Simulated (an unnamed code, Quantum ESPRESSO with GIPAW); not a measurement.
# Solid-state NMR of KRb2InF6 by GIPAW, part 2 of 2

What would the 19F NMR spectrum of KRb2InF6 look like, and which site gives which line?

Quantum ESPRESSO with GIPAW; PBEsol.

So far. Step 3 (Magnetic response): An axis of order three or more runs through In, Rb, K and F(1), so two principal values coincide and the skew is ±1. In this run the largest span is that of F(1) (site symmetry 4), with principal values 266.2, 266.2 and 367.9 ppm.

## 4. Electric field gradients

Level of this step: DFT, PBEsol, plane-wave PAW, default files, scalar-relativistic, field gradients (unnamed code).

39K, 87Rb and 115In have a quadrupole moment, which couples to the field gradient and broadens the lines. The gradient is a property of the ground-state density and needs no response; it is taken from a second code that counts the whole PAW charge. C_Q = eQV_zz/h, with Q = 0.0603 barn for 39K, 0.1335 barn for 87Rb, 0.772 barn for 115In.

This step: DFT, PBEsol, plane-wave PAW, default files (PAW set soft_2), scalar-relativistic, field gradients (unnamed code), on the same atoms.

input.yaml

```yaml
crystal:
  lattice:
    - [-3.21049, 3.21049, 4.5503]
    - [3.21049, -3.21049, 4.5503]
    - [3.21049, 3.21049, -4.5503]
  atoms:
    - { symbol: In, position: [0.0, 0.0, 0.0] }
    - { symbol: Rb, position: [0.25, 0.75, 0.5] }
    - { symbol: Rb, position: [0.75, 0.25, 0.5] }
    - { symbol: K, position: [0.5, 0.5, 0.0] }
    - { symbol: F, position: [0.7716695164, 0.7716695164, 0.0] }
    - { symbol: F, position: [0.2283304836, 0.2283304836, 0.0] }
    - { symbol: F, position: [0.1606651323, 0.2842676428, 0.444932775] }
    - { symbol: F, position: [0.7157323572, 0.1606651323, 0.8763974895] }
    - { symbol: F, position: [0.8393348677, 0.7157323572, 0.555067225] }
    - { symbol: F, position: [0.2842676428, 0.8393348677, 0.1236025105] }
kpoints:
  mp_grid: { grid: [4, 4, 4] }
scf:
  occupations: { method: fixed }
hamiltonian:
  xc: pbesol
  pseudopotentials: { kind: paw, frozen_core: stored }
output:
  forces: false
  stress: false
  efg: { quadrupole_moments_barn: { In: 0.772, Rb: 0.1335, K: 0.0603 } }
```

The run is started by

```bash
$ dft run input.yaml --threads 4 --pin off --max-ram 8192MiB --backend cpu --events-out ev --progress --plain --runs-dir out
```

The program printed:

```text
[... set-up, SCF cycles and energies left out ...]
--- PAW observables at the nuclei: V_zz in 10²¹ V/m², potentials from the cell's mean, atoms counted from 1 ---
  atom   1  In V_zz =    -1.212586   η = 0.0000   by run symmetry: allowed   C_q = -22.6352 MHz
  atom   2  Rb V_zz =    -4.010700   η = 0.0000   by run symmetry: allowed   C_q = -12.9466 MHz
  atom   3  Rb V_zz =    -4.010700   η = 0.0000   by run symmetry: allowed   C_q = -12.9466 MHz
  atom   4  K  V_zz =    -1.040378   η = 0.0000   by run symmetry: allowed   C_q = -1.5169 MHz
  atom   5  F  V_zz =    +7.084477   η = 0.0000   by run symmetry: allowed
  atom   6  F  V_zz =    +7.084477   η = 0.0000   by run symmetry: allowed
  atom   7  F  V_zz =    +7.574193   η = 0.0800   by run symmetry: allowed
  atom   8  F  V_zz =    +7.574193   η = 0.0800   by run symmetry: allowed
  atom   9  F  V_zz =    +7.574193   η = 0.0800   by run symmetry: allowed
  atom  10  F  V_zz =    +7.574193   η = 0.0800   by run symmetry: allowed
[the lines on potentials at the nuclei are left out]
```

The job ended after 1.4 s (4 threads of Arm Neoverse V2, shared host; peak memory 0.57 GiB).

Among nuclei of half-integer spin the second-order effect is largest for 87Rb on Rb (spin 3/2, C_Q -12.95 MHz): at 9.4 T it moves the centre of gravity of the MAS line by -243 ppm from δ_iso, and by a quarter of that at twice the field, by δ_Q = −(3/40)(C_Q/ν0)²(1 + η²/3)[I(I+1) − 3/4]/[I²(2I−1)²] × 10⁶ ppm with ν0 = 131.4 MHz. A line so broad is out of reach of MAS and is recorded static.

## 5. NMR parameters by site

Spectra are read against a reference compound, and shifts rise as shieldings fall. A slope other than one corrects for the functional's tendency to overstate or understate differences of shielding.

Reference lines, from the same functional and files: 19F: δ = (90.6 − σ) / 1.258, zero at CFCl3, fitted to 14 measured values, from BaF2, BaLiF3, CdF2, InF3, K3YF6, KF, LiF, MgF2 and NaF and others, with a scatter of 7.1 ppm r.m.s. (CaF2, LaF3 and ScF3 fall off this line, as semilocal functionals put their cations' empty d or f shells too low, and are left out), on σ without the shape term. Kinds of site that fitted badly were split off after the misses were seen, so the scatter is that of the points kept.

Covalently bonded atoms count as neighbours within 1.18 times the sum of their radii. Otherwise a cation's neighbours lie within 1.2 times its shortest bond (1.3 for large cations, each anion's radius taken off where they differ), and an anion's are the cations that count it.

```
site  atom no.  atoms in cell     surroundings     bonds (Å)  δ_iso (ppm)  C_Q (MHz)   η_Q
  In         1              1             InF6  2.08 to 2.10            -      -22.6  0.00
  Rb         2              2            RbF12  2.86 to 3.64            -     -12.95  0.00
   K         4              1              KF6  2.47 to 2.58            -      -1.52  0.00
F(1)         5              2  bound to InKRb4  2.08 to 3.22       -166.6          -     -
F(2)         7              4  bound to InKRb4  2.10 to 3.64       -157.6          -     -
```

The 2 F sites spread over 11.3 ppm in shielding, from F(2) (least shielded) to F(1).

Simulated spectrum: 19F MAS at 40 kHz, 9.4 T (376.7 MHz), lines broadened by 2 ppm; rigid lattice, with dipolar and J couplings left out. Lines over 1.5 % of the strongest (ppm: area): -157.6: 1.00, -166.6: 0.49.

At this broadening the 2 isotropic lines are resolved; in a real sample the residual dipolar coupling among these abundant spins may hide that.

Simulated spectrum: 39K fast MAS, 9.4 T (18.7 MHz), central transition to second order, lines broadened by 5.0 ppm; the axis counts ppm from the isotropic position of K, as −Δσ; rigid lattice, with dipolar and J couplings and satellite transitions left out.

offset (ppm), intensity and a bar:
```
      -25       0.00 
      -38       0.00 
      -51       0.02 #
      -61       1.00 ##############################
      -64       0.75 #######################
      -76       0.39 ############
      -89       0.30 #########
     -102       0.26 ########
     -114       0.24 #######
     -127       0.22 #######
     -140       0.21 ######
     -152       0.21 ######
     -165       0.20 ######
     -178       0.20 ######
     -191       0.21 ######
     -203       0.22 ######
     -216       0.23 #######
     -229       0.27 ########
     -242       0.33 ##########
     -255       0.73 ######################
     -256       0.75 ######################
     -268       0.05 #
     -280       0.04 #
     -293       0.04 #
     -306       0.03 #
     -319       0.03 #
     -331       0.03 #
     -344       0.03 #
     -357       0.03 #
     -369       0.03 #
     -382       0.03 #
     -395       0.03 #
     -407       0.03 #
     -420       0.00 
     -433       0.00 
     -445       0.00
```

Most prominent maxima (ppm: height): -61: 1.00, -256: 0.75.

## 6. Result

Each row names what was changed: another mesh tests the sampling of the zone; another functional shows how far the paramagnetic term hangs on the exchange-correlation form.

Changes of σ_iso (ppm) against the run above (PBEsol, cutoffs 55 and 330 Ry, mesh 4×4×4).

```
       run  f-sum miss    In    Rb     K  F(1)  F(2)
mesh 5×5×5       0.017  -0.0  +0.0  +0.0  +0.0  +0.0
  Wu-Cohen       0.017  +2.5  +7.2  +3.5  +2.2  +2.2
```

The largest move is +7.2 ppm, on Rb, from Wu-Cohen.

## 7. What goes wrong with a poor setting

For contrast, the same job on a spoilt input.

nmr.in

```
&inputgipaw
  job = 'nmr'
  prefix = 'x'
  tmp_dir = './tmp/'
  restart_mode = 'from_scratch'
  verbosity = 'low'
  q_gipaw = 1
  spline_ps = .true.
  conv_threshold = 1.0d-11
  use_nmr_macroscopic_shape = .false.
  pawproj(1) = .true.
  pawproj(2) = .true.
  pawproj(3) = .true.
  pawproj(4) = .true.
/
```

The run is started by

```bash
$ mpirun -np 4 gipaw.x -in nmr.in > nmr.out
```

The program printed:

```text
[banner, memory and clock lines left out]
[a note of our patched build left out]

     Parallelizing q-star over 1 images

     IMPORTANT: XC functional enforced from input :
     Exchange-correlation= PBESOL
                           (   1   4  10   8   0   0   0)
     Any further DFT definition will be discarded
     Please, verify this is what you really want

     Check: negative core charge=   -0.000002
[...]
projs nearly linearly dependent: l=0  n1,n2= 1, 2  s=  0.99580793
[...]
projs nearly linearly dependent: l=0  n1,n2= 1, 2  s=  0.99583929
[...]
alpha_pv=     50.1868 eV

     spline_ps is .false., expect some extrapolation errors

     q-space interpolation up to    66.00 Rydberg

     GIPAW job: nmr
     NMR macroscopic correction: no
[...]
Computing the magnetic susceptibility     isolve=0    ethr=  0.1000E-10
     Starting from scratch
     k-point #    1 of    14      pool #  1
     ATTENTION: ik=   1  ibnd= 28  eigenvalues differ too much!
         0.6203      0.3916
     ATTENTION: ik=   1  ibnd= 28  eigenvalues differ too much!
         0.6203      0.3916
[...]
ATTENTION: ik=  13  ibnd= 28  eigenvalues differ too much!
         0.3513      0.5963
```

The run was cut off at the time limit set for it, so what the fault does to the result is not seen. The fault: a field wave vector far too long. The field is then no longer uniform over the cell, and the limit q → 0 is not reached.

## 8. Summary of results

* 19F shift: -157.6, -166.6 ppm
* 39K shielding without shape term: 1168.6 ppm
* 39K size of C_Q: 1.52 MHz
* 87Rb shielding without shape term: 3182 ppm
* 87Rb size of C_Q: 12.95 MHz
* 115In shielding without shape term: 3483 ppm
* 115In size of C_Q: 22.64 MHz

19F has 2 sites, in the ratio 2:1: F(2) (bound to InKRb4) at a shift of -157.6 and F(1) (bound to InKRb4) at a shift of -166.6 ppm. Going to mesh 5×5×5 changes no isotropic shielding by more than 0.024 ppm, so the main run is converged in that respect. A higher cutoff was not carried through on these files. The largest change with the functional is 7.2 ppm in absolute shielding; part of that drops out once each functional has its own reference line. Spin-orbit coupling is missing, which matters for In and for the light atoms bound to such centres; it can also move field gradients at such atoms, by some per cent and up to a factor of two. The scalar-relativistic files are used with non-relativistic response operators, which weighs most on the heavy atoms' own shieldings. This build of gipaw.x prints that it is not audited and that its numbers are no references by themselves. It also reports spline_ps as false although the input sets it; why was not traced. The field gradients use PAW files made for PBE. Without spin-orbit coupling, gradients at and beside the heavy atoms are unsure.

[Banner, clock, file and message-heading lines were taken out of the pw.x and gipaw.x logs.]

[Logs are printed without paths, hosts, clocks, repeated set-up lines and the standing remarks that a program may print on its own settings, such as how far it seeks lower states.]

[Hosts, paths, dates, database ids (printed as entryN), source tags and the programs' standing remarks are cut or masked in the printed files.]

[Where no reference line passes its bar on scatter, no shift is given, so a measured shift of this compound may stand uncompared.]

[This study's Quantum ESPRESSO runs used a patched development version (8.0dev).]
